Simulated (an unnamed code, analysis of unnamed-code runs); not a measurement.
# monolayer InSe with a Pt adatom (hollow): binding, spin and levels

Question: how strongly does the Pt adatom (hollow) bind to monolayer InSe, in which spin state, and does it put states into the gap? Model: a cell of 32 host atoms with 1 Pt put in, with vacuum above and below.

Program: the unnamed code. Level of theory: plane-wave PAW DFT, PBEsol; supercells relaxed in a periodic cell with vacuum, the primitive cell and the final single points with the Coulomb interaction cut along the normal. Results are calculated unless marked as measured.

### 1. The structure

The cell holds 33 atoms: 16 In, 16 Se and 1 Pt. Its edges and angles: a = 16.065 Å, b = 11.784 Å, c = 39.000 Å, α = 90.0°, β = 90.0°, γ = 109.9°. It derives from InSe (InSe monolayer (from C2/m)), repeated 4×2×1. Vacuum lies along c. Nearest the centre at fractional (0.477, 0.158, 0.580): Pt33 at 0.00 Å, Se19 at 3.20 Å, Se15 at 3.34 Å, In17 at 3.47 Å, In18 at 3.68 Å, Se11 at 4.28 Å, Se23 at 4.39 Å, In9 at 4.48 Å.

Coordinates:

```xyz
33
Lattice="16.0648 0.0000 0.0000 -4.0162 11.0781 0.0000 0.0000 0.0000 39.0000" Properties=species:S:1:pos:R:3
In    0.0000   -0.0535   19.8178
In    0.0000    2.6387   19.1822
Se    0.0000    4.4333   21.1854
Se    2.0081    3.6910   17.8146
In   -2.0081    5.4856   19.8178
In   -2.0081    8.1778   19.1822
Se   -2.0081    9.9723   21.1854
Se    0.0000    9.2301   17.8146
In    4.0162   -0.0535   19.8178
In    4.0162    2.6387   19.1822
Se    4.0162    4.4333   21.1854
Se    6.0243    3.6910   17.8146
In    2.0081    5.4856   19.8178
In    2.0081    8.1778   19.1822
Se    2.0081    9.9723   21.1854
Se    4.0162    9.2301   17.8146
In    8.0324   -0.0535   19.8178
In    8.0324    2.6387   19.1822
Se    8.0324    4.4333   21.1854
Se   10.0405    3.6910   17.8146
In    6.0243    5.4856   19.8178
In    6.0243    8.1778   19.1822
Se    6.0243    9.9723   21.1854
Se    8.0324    9.2301   17.8146
In   12.0486   -0.0535   19.8178
In   12.0486    2.6387   19.1822
Se   12.0486    4.4333   21.1854
Se   14.0567    3.6910   17.8146
In   10.0405    5.4856   19.8178
In   10.0405    8.1778   19.1822
Se   10.0405    9.9723   21.1854
Se   12.0486    9.2301   17.8146
Pt    7.0284    1.7491   22.6079
```

The cell's shortest repeat is 11.8 Å.

### 2. The perfect sheet

One layer is cut from the bulk crystal and relaxed, atoms and in-plane cell, with the Coulomb interaction cut along the normal so that the layer doesn't feel its images.

cell/input.yaml

```yaml
crystal:
  lattice:
    - [4.11, 0.0, 0.0]
    - [-2.055, 5.867903, 0.0]
    - [0.0, 0.0, 27.095735]
  atoms:
    - { symbol: In, position: [0.0, 0.0, 0.5007978] }
    - { symbol: In, position: [0.2333629, 0.4667257, 0.4992022] }
    - { symbol: Se, position: [0.4078914, 0.8157828, 0.5571259] }
    - { symbol: Se, position: [0.8254715, 0.6509429, 0.4428741] }
  periodic: [true, true, false]
basis:
  ecutwfc: 420
  xc_grid: 2
hamiltonian:
  xc: pbesol
  pseudopotentials: { kind: paw, paw: { folder: soft_1 }, xc_functional: pbe }
kpoints:
  mp_grid: { grid: [9, 9, 1] }
scf:
  occupations: { method: fermi_dirac, width: 0.02 }
  max_iter: 60
relax:
  f_tol: 0.005
  max_steps: 60
  cell: {}
output:
  forces: true
checkpoint:
  write: "../cell.run"
  compress: false
  write_wavefunctions: false
  write_every: 100000
```

Launch:

```sh
$ dft run input.yaml --threads 32 --pin off --max-ram 84787MiB --backend cuda --events-out ev --progress --plain --runs-dir out --max-vram 78GiB
```

Numbers of over 12 decimals in the logs are rounded to 6 here.

What it wrote:

```text
Warning: crystal.periodic: the lattice vector that does not repeat stood 0.000° off the slab's normal, 27.096 Å along it as the deck builds it. The run solves the slab on a vector along the normal, 29 [...]
crystal.periodic: the lattice vector that does not repeat stood 0.000° off the slab's normal, 27.096 Å along it as the deck builds it. The run solves the slab on a vector along the normal, 29.991 Å lo [...]
Engine: dft, aarch64-unknown-linux-gnu
[...]
Pseudopotential: In, paw, valence charge 13, recommended cutoff 420 eV (normal), soft_1/In.paw
Pseudopotential: Se, paw, valence charge 16, recommended cutoff 420 eV (normal), soft_1/Se.paw
Functional definition: PBEsol
[...]
Crystal: 4 atoms, lattice volume = 723.307 Å³
Basis set: ecut = 420 eV, 14105 PW (Γ), exchange–correlation on 60×90×432 points (8 copies of the dense FFT grid, shifted against one another)
Bands: 35, of which v1, the nominal top of the filled ones, is band 29 counted from 1 (28 counted from 0)
[...]
Space group: C2/m (ITA 12), of the structure as read, at distance tolerance 9.0e-5 Å
k-points: 25 of 81
[...]
basis re-selected at this cell: Δ(F+E_penalty+E_count) = +8.044e-4 eV, ΔP = -0.002 N/m vs the last step (what re-selecting the basis moved, of the pressure what is left beyond the Pulay correction tha [...]
SCF converged after 6 iterations
Free energy (F): -21900.997486 eV
[...]
Fermi energy:    -4.576660 eV
--- Per-component energies (eV) ---
[...]
--- Forces (eV/Å), atoms counted from 1 ---
[...]
--- 2D stress c σ (N/m, compression-positive) ---
[...]
P = ½ c Tr σ = -0.0058 N/m
--- Band table (eV; the first three rows and the last of 25) ---
[...]
--- Relaxed structure (7 steps of the walk, 7 accepted, 1 SCFs on fresh bases) ---
[...]
```

It took 6.1 s on 1 × NVIDIA GB200 with 32 threads of Arm Neoverse V2, shared host; peak memory 1.4 GiB.

The in-plane vectors went from 4.110 and 6.217 Å, as in the bulk, to 4.016 and 5.892 Å; the layer is 3.37 Å thick between its outer atoms.

### 3. Does the sheet stay flat and symmetric?

The defect-free supercell is relaxed from atoms displaced by 0.08 Å at random. A buckling or a charge-density wave of the sheet itself would otherwise be counted to the defect.

pristine.relax/input.yaml

```yaml
crystal:
  lattice:
    - [16.0648288409, 0.0, 0.0]
    - [-4.0162072102, 11.0781370052, 0.0]
    - [0.0, 0.0, 15.0]
  atoms:
    - { symbol: In, position: [-0.0012068595, -0.004827463, 0.5211892289] }
    - { symbol: In, position: [0.0595475845, 0.238190313, 0.4788107711] }
    - { symbol: Se, position: [0.1000456082, 0.4001824078, 0.6123632513] }
    - { symbol: Se, position: [0.2082951168, 0.3331804422, 0.3876367487] }
[... 22 atom lines left out ...]
    - { symbol: Se, position: [0.8500456082, 0.4001824078, 0.6123632513] }
    - { symbol: Se, position: [0.9582951168, 0.3331804422, 0.3876367487] }
    - { symbol: In, position: [0.7487931405, 0.495172537, 0.5211892289] }
    - { symbol: In, position: [0.8095475845, 0.738190313, 0.4788107711] }
    - { symbol: Se, position: [0.8500456082, 0.9001824078, 0.6123632513] }
    - { symbol: Se, position: [0.9582951168, 0.8331804422, 0.3876367487] }
basis:
  ecutwfc: 420
  xc_grid: 2
hamiltonian:
  xc: pbesol
  pseudopotentials: { kind: paw, paw: { folder: soft_1 }, xc_functional: pbe }
kpoints:
  mp_grid: { grid: [1, 2, 1] }
scf:
  occupations: { method: fermi_dirac, width: 0.01 }
  max_iter: 60
output:
  forces: true
relax:
  f_tol: 0.015
  max_steps: 100
  random_displacement: { amplitude: 0.08, seed: 4250 }
```

What it wrote:

```text
[...]
Crystal: 32 atoms, lattice volume = 2669.526 Å³
Basis set: ecut = 420 eV, 52155 PW (Γ), exchange–correlation on 216×160×216 points (8 copies of the dense FFT grid, shifted against one another)
Bands: 279, of which v1, the nominal top of the filled ones, is band 232 counted from 1 (231 counted from 0)
[...]
k-points: 2
[...]
SCF iter   2: F=—  HF=-175207.212806 eV  |F-HF|=—  |Δ(HF+E_count)|=   1.65e-1  Δρ=2.09e-3  dr2=1.10e-1  ethr=1.50e-4  ⟨swp⟩=4.5  Hψ=623  notcnv=0  defer=81
[...]
SCF iter   6: F=-175207.196976 eV  HF=-175207.196973 eV  |F-HF|=2.76e-6  |Δ(HF+E_count)|=   2.54e-5  Δρ=6.56e-5  dr2=9.85e-5  ethr=2.16e-8  ⟨swp⟩=3.0  Hψ=2259  notcnv=0
SCF 2 converged in 6 iterations: F = -175207.196976 eV  dr2 = 9.85e-5
[...]
SCF 5 converged in 7 iterations: F = -175207.748662 eV  dr2 = 4.38e-8
[...]
relax step   5: F+E_penalty+E_count = -175207.74866174 eV  Δ(F+E_penalty+E_count) = -1.428e-3 eV  max|allowed force component| = 5.229e-3 eV/Å  Δτ_max = 0.0148 Å  (7 SCF iters, accepted)
SCF converged after 7 iterations
[...]
--- Forces (eV/Å), atoms counted from 1 ---
[...]
--- Relaxed structure (5 steps of the walk, 5 accepted, 0 SCFs on fresh bases) ---
[...]
```

Wall time 3.7 s (1 × NVIDIA GB200 with 32 threads); peak memory 1.5 GiB; 14 s of CPU time.

At a 1×2×1 Γ-centred mesh the symmetric supercell lies within 8 meV an atom of the primitive cell's dense mesh.

It returns to the energy of the symmetric cell, so the symmetric sheet is kept as the host.

### 4. Band edges against the vacuum level

With the interaction cut along the normal, the potential far from the sheet is the zero of energy, so band edges and defect states of different cells share one scale, as long as a cell has no dipole along the normal.

host/input.yaml

```yaml
crystal:
  lattice:
    - [4.0162072102, 0.0, 0.0]
    - [-2.0081036051, 5.5390685026, 0.0]
    - [0.0, 0.0, 39.0]
  atoms:
    - { symbol: In, position: [-0.004827438, -0.009654926, 0.5081497034] }
    - { symbol: In, position: [0.238190338, 0.476380626, 0.4918502966] }
    - { symbol: Se, position: [0.4001824328, 0.8003648155, 0.5432166351] }
    - { symbol: Se, position: [0.8331804672, 0.6663608845, 0.4567833649] }
  periodic: [true, true, false]
basis:
  ecutwfc: 420
  xc_grid: 2
hamiltonian:
  xc: pbesol
  pseudopotentials: { kind: paw, paw: { folder: soft_1 }, xc_functional: pbe }
kpoints:
  mp_grid: { grid: [4, 4, 1] }
  band_path: { path: [VBM, CBM], npoints: 1 }
scf:
  occupations: { method: fixed }
  max_iter: 60
output:
  forces: true
  eigenvalues: true
  write_potential: true
  volumetric_format: npy
```

What it wrote:

```text
[...]
Crystal: 4 atoms, lattice volume = 867.596 Å³
Basis set: ecut = 420 eV, 16951 PW (Γ), exchange–correlation on 54×80×540 points (8 copies of the dense FFT grid, shifted against one another)
Bands: 35, of which v1, the nominal top of the filled ones, is band 29 counted from 1 (28 counted from 0)
[...]
k-points: 7 of 16
[...]
SCF iter   7: F=—  HF=-21900.968569 eV  |F-HF|=—  |Δ(HF+E_count)|=   2.26e-4  Δρ=1.03e-5  dr2=9.52e-7  ethr=3.03e-8  ⟨swp⟩=3.1  Hψ=446  notcnv=0  defer=28
SCF iter   8: F=-21900.968570 eV  HF=-21900.968570 eV  |F-HF|=5.78e-8  |Δ(HF+E_count)|=   6.70e-7  Δρ=2.16e-6  dr2=5.05e-8  ethr=1.72e-10  ⟨swp⟩=34.6  Hψ=3260  notcnv=0
SCF 1 converged in 8 iterations: F = -21900.968570 eV  dr2 = 5.05e-8
[...]
WARN: The output density's exchange-correlation potential varies sharply where the density is thin. Do not read a vacuum level from v_tot or v_xc, or from such a field of the output density. On a cell [...]
SCF converged after 8 iterations
Free energy (F): -21900.968570 eV
[...]
Fermi energy:    -5.429475 eV
[...]
--- Forces (eV/Å), atoms counted from 1 ---
[...]
--- Band table (eV; the first three rows and the last of 7) ---
[...]
```

The job ended after 2.3 s (1 × NVIDIA GB200 with 32 threads; peak memory 1.5 GiB; 11 s of CPU time).

No search for the edges ended, so they are those of this mesh alone, and the true gap can be smaller. The valence top lies 5.43 eV and the conduction bottom 3.72 eV below the vacuum level: a gap of 1.71 eV.

[end of part 1 of 2]

[Logs are printed without paths, hosts, clocks, repeated set-up lines and the standing remarks that a program may print on its own settings, such as how far it seeks lower states.]

[Hosts, paths, dates, database ids (printed as entryN), source tags and the programs' standing remarks are cut or masked in the printed files.]

[Maps of the electrostatic potential energy from the unnamed code leave out the sawtooth potential of an applied field or a dipole correction, so their vacuum need not be flat.]
